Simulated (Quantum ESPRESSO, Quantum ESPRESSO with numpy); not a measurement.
# H: band edges, effective masses and transport, part 2 of 2

Aim: where do the bands of H have their extrema, how heavy are electrons and holes, and what Seebeck coefficient follows?

Quantum ESPRESSO 7.5; DFT PBEsol, scalar-relativistic, plane waves, PseudoDojo stringent norm-conserving pseudopotentials.

So far. Step 6 (Bands along a path): The path shows an indirect gap of 8.81 eV (valence top at M, conduction bottom at N). The least direct gap is 9.51 eV. Step 9 (Curvature at the band edges): The refined gap is 8.813 eV, within a few meV of the value on the ground-state mesh.

## 10. Boltzmann transport at constant relaxation time

Boltzmann transport with one relaxation time: doping only moves the chemical potential, and τ drops out of the Seebeck and Hall coefficients.

This step: DFT PBEsol, scalar-relativistic, plane waves, PseudoDojo stringent norm-conserving pseudopotentials (Quantum ESPRESSO with numpy post-processing).

Numbers from this step:

```yaml
hole_density_of_states_mass_at_300_k: 3.94 m_e, all valleys
electron_density_of_states_mass_at_300_k: 2.27 m_e, all valleys; rough where light
gap_used: 8.813 eV
```

Rigid bands, constant relaxation time; rows that the mesh does not resolve are left out; y agrees with x. Transport, by row, the first 40 of 48 rows:

| T (K) | doping (cm^-3, + holes) | mu - E_VBM (eV) | S x (uV/K) | S z (uV/K) | sigma/tau x (1/(Ω m s)) | sigma/tau z (1/(Ω m s)) | kappa_e/tau x (W/(m K s)) | kappa_e/tau z (W/(m K s)) | S² sigma/tau x (W/(m K² s)) | S² sigma/tau z (W/(m K² s)) | R_H, B along z (cm³/C) | Lorenz number (1e-8 V²/K²) | conductivity mass (m_e) | minority/majority carriers | mean S with tau ~ 1/DOS (uV/K) |
| --- | --- | --- | --- | --- | --- | --- | --- | --- | --- | --- | --- | --- | --- | --- | --- |
| 300 | -1.00e21 | 8.966 | -66.7 | -69.1 | 2.74e19 | 4.47e19 | 1.84e14 | 3.05e14 | 1.22e11 | 2.14e11 | -0.00621 | 2.26 | 0.85 | 4.70e-152 | -44.8 |
| 300 | -3.00e20 | 8.875 | -132.2 | -133.8 | 8.42e18 | 1.35e19 | 5.18e13 | 8.42e13 | 1.47e11 | 2.42e11 | -0.0206 | 2.06 | 0.835 | 5.30e-150 | -98.9 |
| 300 | -1.00e20 | 8.827 | -211.6 | -213 | 2.84e18 | 4.52e18 | 1.64e13 | 2.65e13 | 1.27e11 | 2.05e11 | -0.0618 | 1.94 | 0.83 | 1.00e-148 | -170.5 |
| 300 | -3.00e19 | 8.789 | -309.2 | -310.5 | 8.54e17 | 1.36e18 | 4.81e12 | 7.76e12 | 8.16e10 | 1.31e11 | -0.206 | 1.89 | 0.827 | 1.50e-147 | -264.2 |
| 300 | -1.00e19 | 8.758 | -402 | -403.3 | 2.85e17 | 4.53e17 | 1.59e12 | 2.57e12 | 4.61e10 | 7.37e10 | -0.617 | 1.87 | 0.826 | 1.40e-146 | -355.7 |
| 300 | -3.00e18 | 8.726 | -505.1 | -506.3 | 8.56e16 | 1.36e17 | 4.75e11 | 7.67e11 | 2.18e10 | 3.49e10 | -2.06 | 1.86 | 0.826 | 1.60e-145 | -458.3 |
| 300 | -1.00e18 | 8.698 | -599.6 | -600.8 | 2.85e16 | 4.54e16 | 1.58e11 | 2.56e11 | 1.03e10 | 1.64e10 | -6.17 | 1.86 | 0.826 | 1.50e-144 | -552.6 |
| 300 | -1.00e17 | 8.638 | -797.9 | -799.1 | 2.85e15 | 4.54e15 | 1.58e10 | 2.56e10 | 1.82e9 | 2.90e9 | -61.7 | 1.86 | 0.826 | 1.50e-142 | -750.9 |
| 300 | 1.00e17 | 0.196 | 873.8 | 861.1 | 4.35e14 | 1.96e15 | 2.55e9 | 1.03e10 | 3.32e8 | 1.46e9 | 58 | 1.81 | 2.98 | 1.50e-142 | 818.6 |
| 300 | 1.00e18 | 0.1365 | 675.5 | 662.7 | 4.35e15 | 1.96e16 | 2.55e10 | 1.03e11 | 1.99e9 | 8.63e9 | 5.8 | 1.81 | 2.98 | 1.50e-144 | 620.2 |
| 300 | 3.00e18 | 0.108 | 580.9 | 568.1 | 1.31e16 | 5.89e16 | 7.64e10 | 3.08e11 | 4.41e9 | 1.90e10 | 1.93 | 1.81 | 2.98 | 1.70e-145 | 525.7 |
| 300 | 1.00e19 | 0.0765 | 477.4 | 464.6 | 4.36e16 | 1.96e17 | 2.55e11 | 1.03e12 | 9.93e9 | 4.24e10 | 0.58 | 1.81 | 2.98 | 1.50e-146 | 422.4 |
| 300 | 3.00e19 | 0.0472 | 383.5 | 370.7 | 1.31e17 | 5.88e17 | 7.69e11 | 3.10e12 | 1.92e10 | 8.08e10 | 0.193 | 1.82 | 2.99 | 1.60e-147 | 329 |
| 300 | 1.00e20 | 0.0129 | 282.6 | 269.7 | 4.37e17 | 1.95e18 | 2.61e12 | 1.04e13 | 3.49e10 | 1.42e11 | 0.0575 | 1.85 | 3 | 1.30e-148 | 229.5 |
| 300 | 3.00e20 | -0.0245 | 195.5 | 182.3 | 1.32e18 | 5.73e18 | 8.14e12 | 3.21e13 | 5.05e10 | 1.90e11 | 0.0188 | 1.92 | 3.03 | 9.90e-150 | 145.7 |
| 300 | 1.00e21 | -0.0847 | 114.7 | 100.9 | 4.49e18 | 1.80e19 | 2.98e13 | 1.11e14 | 5.91e10 | 1.83e11 | 0.0052 | 2.11 | 3.14 | 2.90e-151 | 71.1 |
| 600 | -1.00e21 | 8.952 | -120.9 | -126.1 | 2.67e19 | 4.45e19 | 3.26e14 | 5.67e14 | 3.91e11 | 7.08e11 | -0.00623 | 2.07 | 0.863 | 3.70e-76 | -87.1 |
| 600 | -3.00e20 | 8.844 | -206.9 | -211 | 8.23e18 | 1.34e19 | 9.34e13 | 1.59e14 | 3.52e11 | 5.98e11 | -0.0207 | 1.93 | 0.848 | 1.00e-74 | -166.2 |
| 600 | -1.00e20 | 8.773 | -295.7 | -299.5 | 2.76e18 | 4.49e18 | 3.05e13 | 5.18e13 | 2.42e11 | 4.03e11 | -0.0621 | 1.87 | 0.844 | 1.20e-73 | -251.8 |
| 600 | -3.00e19 | 8.706 | -397.3 | -401 | 8.32e17 | 1.35e18 | 9.06e12 | 1.54e13 | 1.31e11 | 2.17e11 | -0.207 | 1.85 | 0.842 | 1.40e-72 | -352 |
| 600 | -1.00e19 | 8.647 | -491.3 | -495 | 2.77e17 | 4.49e17 | 3.01e12 | 5.11e12 | 6.70e10 | 1.10e11 | -0.62 | 1.85 | 0.842 | 1.30e-71 | -445.6 |
| 600 | -3.00e18 | 8.585 | -594.8 | -598.5 | 8.32e16 | 1.35e17 | 9.03e11 | 1.53e12 | 2.95e10 | 4.83e10 | -2.07 | 1.85 | 0.842 | 1.50e-70 | -549 |
| 600 | -1.00e18 | 8.528 | -689.4 | -693.2 | 2.78e16 | 4.49e16 | 3.01e11 | 5.10e11 | 1.32e10 | 2.16e10 | -6.2 | 1.84 | 0.842 | 1.30e-69 | -643.6 |
| 600 | -1.00e17 | 8.409 | -887.8 | -891.5 | 2.78e15 | 4.49e15 | 3.01e10 | 5.10e10 | 2.19e9 | 3.57e9 | -62 | 1.84 | 0.842 | 1.40e-67 | -841.9 |
| 600 | 1.00e17 | 0.4476 | 976.2 | 948.9 | 4.50e14 | 1.75e15 | 6.05e9 | 1.76e10 | 4.29e8 | 1.58e9 | 47.4 | 1.87 | 3.19 | 1.40e-67 | 903.7 |
| 600 | 1.00e18 | 0.3285 | 777.8 | 750.5 | 4.50e15 | 1.75e16 | 6.05e10 | 1.76e11 | 2.72e9 | 9.86e9 | 4.74 | 1.87 | 3.19 | 1.30e-69 | 705.3 |
| 600 | 3.00e18 | 0.2717 | 683.1 | 655.9 | 1.35e16 | 5.25e16 | 1.82e11 | 5.29e11 | 6.30e9 | 2.26e10 | 1.58 | 1.87 | 3.19 | 1.50e-70 | 610.7 |
| 600 | 1.00e19 | 0.2092 | 579.5 | 552.2 | 4.50e16 | 1.75e17 | 6.06e11 | 1.76e12 | 1.51e10 | 5.34e10 | 0.473 | 1.87 | 3.19 | 1.30e-71 | 507 |
| 600 | 3.00e19 | 0.1518 | 485.2 | 457.9 | 1.35e17 | 5.24e17 | 1.82e12 | 5.29e12 | 3.18e10 | 1.10e11 | 0.157 | 1.87 | 3.19 | 1.50e-72 | 412.8 |
| 600 | 1.00e20 | 0.0874 | 382.7 | 355.2 | 4.51e17 | 1.74e18 | 6.11e12 | 1.77e13 | 6.60e10 | 2.19e11 | 0.0468 | 1.89 | 3.2 | 1.30e-73 | 310.4 |
| 600 | 3.00e20 | 0.0246 | 291.5 | 263.4 | 1.36e18 | 5.14e18 | 1.87e13 | 5.33e13 | 1.15e11 | 3.57e11 | 0.0152 | 1.92 | 3.23 | 1.30e-74 | 219.4 |
| 600 | 1.00e21 | -0.0577 | 199.5 | 169.3 | 4.58e18 | 1.63e19 | 6.58e13 | 1.79e14 | 1.82e11 | 4.68e11 | 0.00413 | 2.03 | 3.32 | 7.70e-76 | 126.9 |
| 900 | -1.00e21 | 8.926 | -161.4 | -170.9 | 2.59e19 | 4.42e19 | 4.42e14 | 8.34e14 | 6.74e11 | 1.29e12 | -0.00625 | 1.99 | 0.881 | 1.20e-50 | -121 |
| 900 | -3.00e20 | 8.795 | -254.7 | -262.9 | 7.96e18 | 1.33e19 | 1.29e14 | 2.39e14 | 5.17e11 | 9.21e11 | -0.0208 | 1.89 | 0.867 | 2.10e-49 | -210.5 |
| 900 | -1.00e20 | 8.699 | -346.1 | -353.9 | 2.67e18 | 4.45e18 | 4.27e13 | 7.85e13 | 3.20e11 | 5.58e11 | -0.0624 | 1.86 | 0.863 | 2.20e-48 | -300.4 |
| 900 | -3.00e19 | 8.602 | -448.7 | -456.3 | 8.04e17 | 1.34e18 | 1.28e13 | 2.34e13 | 1.62e11 | 2.78e11 | -0.208 | 1.85 | 0.861 | 2.60e-47 | -402.3 |
| 900 | -1.00e19 | 8.515 | -543.1 | -550.6 | 2.68e17 | 4.46e17 | 4.25e12 | 7.79e12 | 7.91e10 | 1.35e11 | -0.623 | 1.84 | 0.861 | 2.40e-46 | -496.5 |
| 900 | -3.00e18 | 8.422 | -646.7 | -654.3 | 8.05e16 | 1.34e17 | 1.27e12 | 2.34e12 | 3.37e10 | 5.72e10 | -2.08 | 1.84 | 0.861 | 2.60e-45 | -600 |
| 900 | -1.00e18 | 8.336 | -741.3 | -748.9 | 2.68e16 | 4.46e16 | 4.25e11 | 7.79e11 | 1.47e10 | 2.50e10 | -6.23 | 1.84 | 0.861 | 2.40e-44 | -694.7 |
| 900 | -1.00e17 | 8.158 | -939.7 | -947.3 | 2.68e15 | 4.46e15 | 4.25e10 | 7.79e10 | 2.37e9 | 4.00e9 | -62.3 | 1.84 | 0.861 | 2.40e-42 | -893.1 |

Mean of the diagonal. Table of Seebeck coefficient by p-type doping:

| p-type doping (cm^-3) | 300 K (μV/K) | 600 K (μV/K) | 900 K (μV/K) |
| --- | --- | --- | --- |
| 1.0e17 | 870 | 967 | 1035 |
| 1.0e18 | 671 | 769 | 836 |
| 3.0e18 | 577 | 674 | 742 |
| 1.0e19 | 473 | 570 | 638 |
| 3.0e19 | 379 | 476 | 544 |
| 1.0e20 | 278 | 374 | 441 |
| 3.0e20 | 191 | 282 | 348 |
| 1.0e21 | 110 | 189 | 252 |

The density of states has structure finer than the step of the table below, so its rows give means over 0.25 eV, whole bins alone (the curve runs from -1.5 to 10.3 eV). Peaks (eV: height): -0.420: 3.36, 9.540: 1.65.

The density of states by energy, zero at the valence-band maximum; means over each step:

| energy (eV) | density of states (states/eV/cell) |
| --- | --- |
| -1.25 | 0.638 |
| -1.00 | 0.935 |
| -0.75 | 1.71 |
| -0.50 | 2.66 |
| -0.25 | 0.973 |
| 0.00 | 0.165 |
| 0.25 | 0 |
| 0.50 | 0 |
| 0.75 | 0 |
| 1.00 | 0 |
| 1.25 | 0 |
| 1.50 | 0 |
| 1.75 | 0 |
| 2.00 | 0 |
| 2.25 | 0 |
| 2.50 | 0 |
| 2.75 | 0 |
| 3.00 | 0 |
| 3.25 | 0 |
| 3.50 | 0 |
| 3.75 | 0 |
| 4.00 | 0 |
| 4.25 | 0 |
| 4.50 | 0 |
| 4.75 | 0 |
| 5.00 | 0 |
| 5.25 | 0 |
| 5.50 | 0 |
| 5.75 | 0 |
| 6.00 | 0 |
| 6.25 | 0 |
| 6.50 | 0 |
| 6.75 | 0 |
| 7.00 | 0 |
| 7.25 | 0 |
| 7.50 | 0 |
| 7.75 | 0 |
| 8.00 | 0 |
| 8.25 | 0 |
| 8.50 | 0 |
| 8.75 | 0.0262 |
| 9.00 | 0.271 |
| 9.25 | 0.498 |
| 9.50 | 1.12 |
| 9.75 | 1.00 |
| 10.00 | 0.827 |

Settings: bands on 14×14×14 points, 1509 star functions (5 a point), sums on 81×81×90; no shift of the gap.

The thermal density-of-states mass of electrons, 2.3 mₑ, agrees with 2.3 mₑ from the curvature and the valley count.

## 11. Outcome

```json
{"gap": "8.813 eV, indirect", "valence-band maximum": "M", "conduction-band minimum": "N", "electron masses (mₑ)": "0.489, 1.07, 1.39", "electron valleys": "4", "hole masses (mₑ)": "1.29, 6.83, 6.83", "Seebeck coefficient at 300 K, n-type 1e19 cm⁻³ (x, y, z)": "-402, -402, -403 µV/K", "Seebeck coefficient at 300 K, p-type 1e19 cm⁻³ (x, y, z)": "477, 477, 465 µV/K"}
```

What this shows: H has an indirect gap of 8.81 eV at this level, from M to N, with conductivity masses of 0.81 mₑ (from the curvature) for electrons and 2.8 mₑ for holes. The conduction valley is anisotropic: its heaviest mass is 2.8 times its lightest. At 1e20 cm⁻³ and 300 K the power factor over τ is larger for electrons, by a factor of 2.2; equal relaxation times are assumed, which favours heavy bands. Between 1e17 and 1e18 cm⁻³ the Seebeck coefficient of holes falls by 198 µV/K, the (k/e) ln 10 = 198 µV/K a decade of a non-degenerate gas. Semilocal functionals usually give gaps that are too small, and light masses that are too light along with them.

Wall times in the study that this comes from, which may hold more runs than are used here (Quantum ESPRESSO's pw.x, PBEsol, H, 2 atoms, cutoff 72 Ry), all on 4 MPI ranks of Arm Neoverse V2, shared host:

| run | k-mesh | dense mesh | runs | wall time |
| --- | --- | --- | --- | --- |
| SCF | 8×8×8 | – | 2 | 1.8 to 1.9 s each |
| cell relaxation | 8×8×8 | – | 1 | 24 s |
| states at fixed density | 14×14×14 | 14×14×14 | 1 | 7.4 s |
| bands at fixed density | – | – | 4 | 1.7 to 6.9 s each |

Each time is that of one step. Some steps read the files of earlier runs, which need not all be listed here.

[Launcher and loader lines and one remark on files are left out of these logs.]

[Logs are printed without paths, hosts, clocks, repeated set-up lines and the standing remarks that a program may print on its own settings, such as how far it seeks lower states.]

[Hosts, paths, dates, database ids (printed as entryN), source tags and the programs' standing remarks are cut or masked in the printed files.]
